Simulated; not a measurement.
## Quasiparticle gap of WSe2 (layered bulk) (P6_3/mmc)

Aim: the quasiparticle gap of WSe2 (layered bulk) (P6_3/mmc), starting from PBEsol.

Method: PBEsol, then G0W0 on it, plane waves, PAW.

**Experimental background.**

- Gap 1.65 eV: direct gap (A transition); photoreflectance; 295 K; bulk crystal (commercial Bridgman-grown bulk crystal) (“Photoacoustic and modulated reflectance studies of indirect and direct band gap in van der Waals crystals”, 2017, pmc:5684221).

- Gap 1.3 eV: indirect gap, valence band maximum at Gamma to conduction band minimum at Q (between Gamma and K); time-resolved ARPES, 1.59 eV pump and 30 eV probe; bulk crystal (“Time-resolved XUV ARPES with tunable 24–33 eV laser pulses at 30 meV resolution”, 2019, pmc:6684652).

- Gap 1.614 eV: optical gap from dominant PL peak (768 nm); photoluminescence, 532 nm excitation; 300 K; film (about 10 nm thick film by selenisation of sputtered W on SiO2/Si) (“Growth of Large Area WSe2 and Observation of Photogenerated Inversion Layer in DMOS Configuration”, 2024, arxiv:2410.19127).

## (1) Starting point

The structure is hexagonal, space group P6_3/mmc (No. 194). The conventional cell has a = 3.320 Å, b = 3.320 Å, c = 13.080 Å, α = 90.00°, β = 90.00°, γ = 120.00°. Nearest to W lie 6 Se at 2.54 Å. Se has 3 W at 2.54 Å nearest. Farther neighbours and most contacts between anions are not listed.

The start is a generated structure, not a measured one. Spin-orbit coupling is left out unless a step names it.

The logs state that the PAW files were generated under PBE.

## (2) Relaxation

The structure is relaxed first.

This step: DFT, PBEsol-D3(BJ), plane waves, PAW; PAW set soft_1.

input.yaml reads:

```yaml
crystal:
  lattice:
    - [3.32, 0.0, 0.0]
    - [-1.66, 2.8752043406, 0.0]
    - [0.0, 0.0, 13.0799999995]
  atoms:
    - { symbol: W, position: [0.3333333333, 0.6666666667, 0.25] }
    - { symbol: Se, position: [0.6666666667, 0.3333333333, 0.377675841] }
    - { symbol: Se, position: [0.6666666667, 0.3333333333, 0.122324159] }
    - { symbol: W, position: [0.6666666667, 0.3333333333, 0.75] }
    - { symbol: Se, position: [0.3333333333, 0.6666666667, 0.877675841] }
    - { symbol: Se, position: [0.3333333333, 0.6666666667, 0.622324159] }
kpoints:
  mp_grid: { grid: [9, 9, 2] }
hamiltonian:
  xc: pbesol
  dispersion: d3bj
  pseudopotentials: { kind: paw, paw: { folder: soft_1 }, xc_functional: pbe }
scf:
  occupations: { method: fermi_dirac, width: 0.02 }
relax:
  f_tol: 0.01
  max_steps: 100
  cell: {}
```

The run is started by

```bash
dft run input.yaml --threads 3 --pin off --max-ram 92160MiB --backend cuda --events-out ev --progress --plain --runs-dir out --devices 1 --max-vram 13GiB
```

Numbers of over 12 decimals in the logs are rounded to 6 here.

The log of the run:

```text
GPUs: using 1 of 1 available (devices: 1).
Engine: dft, x86_64-unknown-linux-gnu
Pseudopotentials: kind: paw
Pseudopotential: W, paw, valence charge 14, recommended cutoff 420 eV (normal), soft_1/W.paw
Pseudopotential: Se, paw, valence charge 16, recommended cutoff 420 eV (normal), soft_1/Se.paw
Functional definition: PBEsol
  exchange = pbesol_x
  correlation = pbesol_c
device memory: the entry about to start is reckoned to put 2.2 GiB on a device that reports 45.3 GiB free (of which the cap on the GPU budget leaves the run 13.0 GiB)
GPU FFT provider: cuFFT
GPU libraries: cuBLAS 13.8.2, cuFFT 12.4.0, cuSOLVER 12.3.4
Crystal: 6 atoms, lattice volume = 124.857 Å³
Basis set: ecut = 420 eV, 2503 PW (Γ), exchange–correlation on 48×48×180 points (8 copies of the dense FFT grid, shifted against one another)
Bands: 56, of which v1, the nominal top of the filled ones, is band 46 counted from 1 (45 counted from 0)
Symmetry: 24 space group operations
Space group: P63/mmc (ITA 194), of the structure as read, at distance tolerance 5.0e-5 Å
k-points: 24 of 162
Non-local potential: W, projectors of the file, l = 0: 3, l = 1: 2, l = 2: 2, l = 3: 1
Non-local potential: Se, projectors of the file, l = 0: 2, l = 1: 2, l = 2: 3, l = 3: 1
PAW form: soft (Blöchl's): semilocal exchange-correlation on the pseudo side does not see the compensation charge
PAW frozen core: W, regenerated for the run's functional, and the local potential with it (the file was generated under x = pbe(κ = 0.804, μ = 0.219515), c = pbe(β = 0.066725))
PAW frozen core: Se, regenerated for the run's functional, and the local potential with it (the file was generated under x = pbe(κ = 0.804, μ = 0.219515), c = pbe(β = 0.066725))
PAW one-centre angular grid: W, 590 points (default); XC on 64 Gauss nodes
PAW one-centre angular grid: Se, 590 points (default); XC on 64 Gauss nodes
Initial density: superposition of atomic densities (chi_scale 0.1, normalization cell, long waves kept (reshape's long-wave potential 0.04 eV rms))
Initial wavefunctions: pseudopotential atomic-orbital guess
GPU buffer pool allocated for 51840 grid points (all kernels)
GPU transforms: local potential and band sums: pruned to the plane-wave sphere, on 24×24×90
Functional: x = pbesol(κ = 0.804, μ = 0.123457), c = pbesol(β = 0.046)
SCF iter   1: F=—  HF=-42219.162309 eV  |F-HF|=—  |Δ(HF+E_count)|=         —  Δρ=3.55e-2  dr2=5.25e0  ethr=3.10e-3  ⟨swp⟩=6.8  Hψ=4920  notcnv=0
preconditioner: auto → Resta (q_TF=auto, 2.593 Å⁻¹)  ε∞=6.1  [insulator: Δε(μ)=0.771 eV  Ē_g=8.852 eV  σ=0.020 eV  W_gap=1.00  n_scr=40 (ndim 8)  ℏωp=19.9 eV  f_vac=0.026  D(μ)=0.00/eV (n_scr^D=0)  ε∞_Penn≈6.1]
SCF iter   2: F=—  HF=-42218.358106 eV  |F-HF|=—  |Δ(HF+E_count)|=   8.04e-1  Δρ=2.18e-2  dr2=7.91e-1  ethr=3.10e-3  ⟨swp⟩=2.5  Hψ=1870  notcnv=0  defer=48
SCF iter   3: F=—  HF=-42218.158133 eV  |F-HF|=—  |Δ(HF+E_count)|=   2.00e-1  Δρ=8.29e-3  dr2=2.54e-1  ethr=8.60e-4  ⟨swp⟩=2.2  Hψ=1828  notcnv=0  defer=48
SCF iter   4: F=—  HF=-42218.109290 eV  |F-HF|=—  |Δ(HF+E_count)|=   4.88e-2  Δρ=2.21e-3  dr2=8.48e-3  ethr=2.76e-4  ⟨swp⟩=2.3  Hψ=1837  notcnv=0  defer=48
SCF iter   5: F=—  HF=-42218.108931 eV  |F-HF|=—  |Δ(HF+E_count)|=   3.60e-4  Δρ=9.35e-4  dr2=1.87e-3  ethr=9.22e-6  ⟨swp⟩=2.0  Hψ=2808  notcnv=0  defer=48
SCF iter   6: F=—  HF=-42218.109479 eV  |F-HF|=—  |Δ(HF+E_count)|=   5.49e-4  Δρ=3.76e-4  dr2=2.05e-4  ethr=2.03e-6  ⟨swp⟩=2.0  Hψ=2544  notcnv=0  defer=48
SCF iter   7: F=—  HF=-42218.109858 eV  |F-HF|=—  |Δ(HF+E_count)|=   3.79e-4  Δρ=8.75e-5  dr2=9.76e-6  ethr=2.22e-7  ⟨swp⟩=2.0  Hψ=1726  notcnv=0  defer=48
SCF iter   8: F=—  HF=-42218.109816 eV  |F-HF|=—  |Δ(HF+E_count)|=   4.29e-5  Δρ=2.85e-5  dr2=9.14e-7  ethr=1.06e-8  ⟨swp⟩=2.0  Hψ=2352  notcnv=0  defer=48
SCF iter   9: F=-42218.109817 eV  HF=-42218.109817 eV  |F-HF|=1.62e-8  |Δ(HF+E_count)|=   1.85e-6  Δρ=7.73e-6  dr2=4.52e-8  ethr=1.09e-10  ⟨swp⟩=4.8  Hψ=4793  notcnv=0
SCF 1 converged in 9 iterations: F = -42218.109817 eV  dr2 = 4.52e-8
  greatest PAW one-centre occupation: 1.000 electrons in one spin orbital (limit 2), on the Se atom at site 5 (counted from 0), in its partial waves of l = 2
relax step   1: F+E_penalty+E_count = -42218.10981750 eV  Δ(F+E_penalty+E_count) = +0.000e0 eV  max|allowed force component| = 2.343e-1 eV/Å  Δτ_max = 0.0000 Å  P = -6.704 GPa  Ω = 124.857 Å³  (9 SCF iters, dr2 threshold 1.00e-7 eV, accepted)
[...]
relax step   2: F+E_penalty+E_count = -42218.24179314 eV  Δ(F+E_penalty+E_count) = -1.320e-1 eV  max|allowed force component| = 2.403e-1 eV/Å  Δτ_max = 0.0768 Å  P = +4.672 GPa  Ω = 110.043 Å³  energy of the carried Pulay correction = +3.499e-3 eV  (7 SCF iters, dr2 threshold 6.00e-7 eV, accepted)
[...]
relax step   3: F+E_penalty+E_count = -42218.33715606 eV  Δ(F+E_penalty+E_count) = -9.536e-2 eV  max|allowed force component| = 2.021e-1 eV/Å  Δτ_max = 0.0588 Å  P = -0.251 GPa  Ω = 110.596 Å³  energy of the carried Pulay correction = +3.361e-3 eV  (7 SCF iters, dr2 threshold 6.00e-7 eV, accepted)
[...]
relax step   4: F+E_penalty+E_count = -42218.34706952 eV  Δ(F+E_penalty+E_count) = -9.913e-3 eV  max|allowed force component| = 1.710e-3 eV/Å  Δτ_max = 0.0516 Å  P = -0.840 GPa  Ω = 113.788 Å³  energy of the carried Pulay correction = +2.574e-3 eV  (7 SCF iters, dr2 threshold 6.00e-7 eV, accepted)
[...]
relax step   5: F+E_penalty+E_count = -42218.34979514 eV  Δ(F+E_penalty+E_count) = -2.726e-3 eV  max|allowed force component| = 1.389e-1 eV/Å  Δτ_max = 0.0143 Å  P = +0.751 GPa  Ω = 111.931 Å³  energy of the carried Pulay correction = +3.029e-3 eV  (6 SCF iters, dr2 threshold 6.00e-7 eV, accepted)
[...]
relax step   6: F+E_penalty+E_count = -42218.35214679 eV  Δ(F+E_penalty+E_count) = -2.352e-3 eV  max|allowed force component| = 8.560e-5 eV/Å  Δτ_max = 0.0029 Å  P = -0.005 GPa  Ω = 112.206 Å³  energy of the carried Pulay correction = +2.961e-3 eV  (5 SCF iters, dr2 threshold 6.00e-7 eV, accepted)
[...]
relax step   7: F+E_penalty+E_count = -42218.34948388 eV  Δ(F+E_penalty+E_count) = +2.663e-3 eV  max|allowed force component| = 5.687e-4 eV/Å  Δτ_max = 0.0000 Å  P = -0.012 GPa  Ω = 112.206 Å³  stress off target by 1.62e-2 GPa  SCF on the basis re-selected at this cell (its energy is not comparable with the rows above)  (7 SCF iters)
basis re-selected at this cell: Δ(F+E_penalty+E_count) = +2.663e-3 eV, ΔP = -0.007 GPa vs the last step (what re-selecting the basis moved, of the pressure what is left beyond the Pulay correction that the steps carried, after the strain that the cell walked since its last selection, with what the two solves' SCF thresholds leave and, on support functions, any second-order correction that the steps lacked; it is no m [...]
SCF converged after 7 iterations
Free energy (F): -42218.349484 eV
Harris-Foulkes:  -42218.349484 eV  (|F-HF|=1.46e-11)
Internal energy: -42218.349484 eV  (E = F + TS)
E sigma→0 (E₀):  -42218.349484 eV
Fermi energy:    14.371202 eV
--- Per-component energies (eV) ---
  E_band       = -1603.286768
  E_kinetic    = 1295.703205
  E_local      = -11272.070305  (includes V_loc(G=0)·N_el)
  E_nonlocal   = -1455.828907
  E_hartree    = 5871.514159
  E_xc         = -874.490432
  E_vxc        = -829.481498  (∫ρ·V_xc dr)
  E_paw        = -25247.278927  (= ΣΔE_a)
  E_vpaw       = -1084.636528  (= ΣTr[D̂ρ^β])
  E_aug_tail   = -0.001149  (compensation charges beyond the density's cutoff)
  E_ewald      = -10537.513878
  E_disp       = -2.860772  (pairwise vdW)
  E_core_change = 4.477523  (= ΣΔE_core)
  E_smearing   = -0.000000  (= −TS)
  E_closure    = 0.000000  (closes the sum)
  Σ components = -42218.349484   (vs F -42218.349484, Δ=0.00e0)
--- Forces (eV/Å), atoms counted from 1 ---
  atom   1  W     -0.00000000     0.00000000    -0.00000000
  atom   2  Se     0.00000000    -0.00000000     0.00056873
  atom   3  Se     0.00000000    -0.00000000    -0.00056873
  atom   4  W      0.00000000    -0.00000000     0.00000000
  atom   5  Se     0.00000000     0.00000000     0.00056873
  atom   6  Se    -0.00000000     0.00000000    -0.00056873
  max |Σ_I F_I| component: 1.27e-17 eV/Å
--- Stress (GPa, compression-positive) ---
       -0.016234       0.000000      -0.000000
        0.000000      -0.016234       0.000000
       -0.000000       0.000000      -0.002811
  P = ⅓ Tr σ = -0.0118 GPa (-0.118 kbar)
--- Band table (eV; the first three rows and the last of 24) ---
  k-point 0: bands = [... 42 lower, 12.5040, 12.5093, 13.2007, 13.9835, 16.6451, 16.6451, 16.6619, 16.6619, ... 6 higher]
  k-point 1: bands = [... 42 lower, 12.4531, 12.4531, 13.7969, 13.7969, 16.6339, 16.6339, 16.6339, 16.6339, ... 6 higher]
  k-point 2: bands = [... 42 lower, 12.3352, 12.5790, 13.2566, 13.5917, 16.1537, 16.3479, 16.3775, 16.4449, ... 6 higher]
  k-point 23: bands = [... 42 lower, 11.0054, 11.0054, 13.4789, 13.4789, 15.4106, 15.4106, 16.1625, 16.1625, ... 6 higher]
--- Relaxed structure (6 steps of the walk, 6 accepted, 1 SCFs on fresh bases) ---
  F+E_penalty+E_count = -42218.34948388 eV   max|allowed force component| = 5.687e-4 eV/Å   (the final SCF, on the basis selected at the relaxed cell)
  cell:  # Å, volume = 112.2063 Å³
    - [3.230675, 0.0, 0]
    - [-1.615338, 2.797847, 0]
    - [0, 0, 12.413664]
  atoms:
    - { symbol: W, position: [0.333333, 0.666667, 0.250000] }
    - { symbol: Se, position: [0.666667, 0.333333, 0.385415] }
    - { symbol: Se, position: [0.666667, 0.333333, 0.114585] }
    - { symbol: W, position: [0.666667, 0.333333, 0.750000] }
    - { symbol: Se, position: [0.333333, 0.666667, 0.885415] }
    - { symbol: Se, position: [0.333333, 0.666667, 0.614585] }
```

Run time: 16 s. Hardware: 1 × NVIDIA H100 80GB HBM3 (shared by 6 runs) with 3 threads of AMD EPYC 7R13 (Zen 3), shared host; peak memory 0.98 GiB; 11 s of CPU time.

Relaxation path:

```csv
step,energy less that of the first step (eV),largest force component (eV/Å),pressure (GPa),volume (Å³)
1,0.0000,0.2343,-6.70,124.86
2,-0.1320,0.2403,4.67,110.04
3,-0.2273,0.2021,-0.25,110.60
4,-0.2373,0.0017,-0.84,113.79
5,-0.2400,0.1389,0.75,111.93
6,-0.2423,0.0001,0.00,112.21
7*,-0.2397,0.0006,-0.01,112.21
```

Relaxation steps marked * repeat the geometry before them on a plane-wave basis chosen anew for their cell, so energy and pressure can jump there.

Forces are held to the 24 operations that the run works with; a distortion that breaks them can't arise in this run.

```csv
"conventional cell, symmetrised",before,after,change
a (Å),3.320,3.231,-2.7 %
b (Å),3.320,3.231,-2.7 %
c (Å),13.080,12.414,-5.1 %
volume (Å³/atom),20.81,18.70,-10.1 %
```

The atoms that moved most (Å, as changes of fractional coordinates times the final cell):

```csv
atom,dx,dy,dz,length
Se6,0.000,0.000,-0.096,0.096
Se5,0.000,0.000,0.096,0.096
Se3,0.000,0.000,-0.096,0.096
Se2,0.000,0.000,0.096,0.096
```

The relaxed structure:

```xyz
6
Lattice="3.2307 0.0000 0.0000 -1.6153 2.7978 0.0000 0.0000 0.0000 12.4137" Properties=species:S:1:pos:R:3 pbc="T T T"
W     0.0000    1.8652    3.1034
Se    1.6153    0.9326    4.7844
Se    1.6153    0.9326    1.4224
W     1.6153    0.9326    9.3102
Se    0.0000    1.8652   10.9912
Se    0.0000    1.8652    7.6293
```

The program's warnings for this run: band table not solved further.

[end of part 1 of 3]

[Paths, hosts, dates, memory and timing lines, banners, echoed tables and standing remarks are left out of the program output.]

[Logs are printed without paths, hosts, clocks, repeated set-up lines and the standing remarks that a program may print on its own settings, such as how far it seeks lower states.]

[Runs of the session that timed out or met a known fault of the program may be left out.]

[Cells called generated may have been cut or substituted from an entry of the Crystallography Open Database or the Materials Project.]

[Hosts, paths, dates, database ids (printed as entryN), source tags and the programs' standing remarks are cut or masked in the printed files.]

[Where an RPA ε∞ is given, it is that of the G0W0 mesh and is not shown converged in it. Names of k-points follow the symmetry that the program found, which can be lower than the space group named. Band edges on a path are those of the sampled points; other points can move an edge, and change direct to indirect where valleys lie close.]

[Hybrid gaps are those of their k-mesh and are not shown converged in it.]
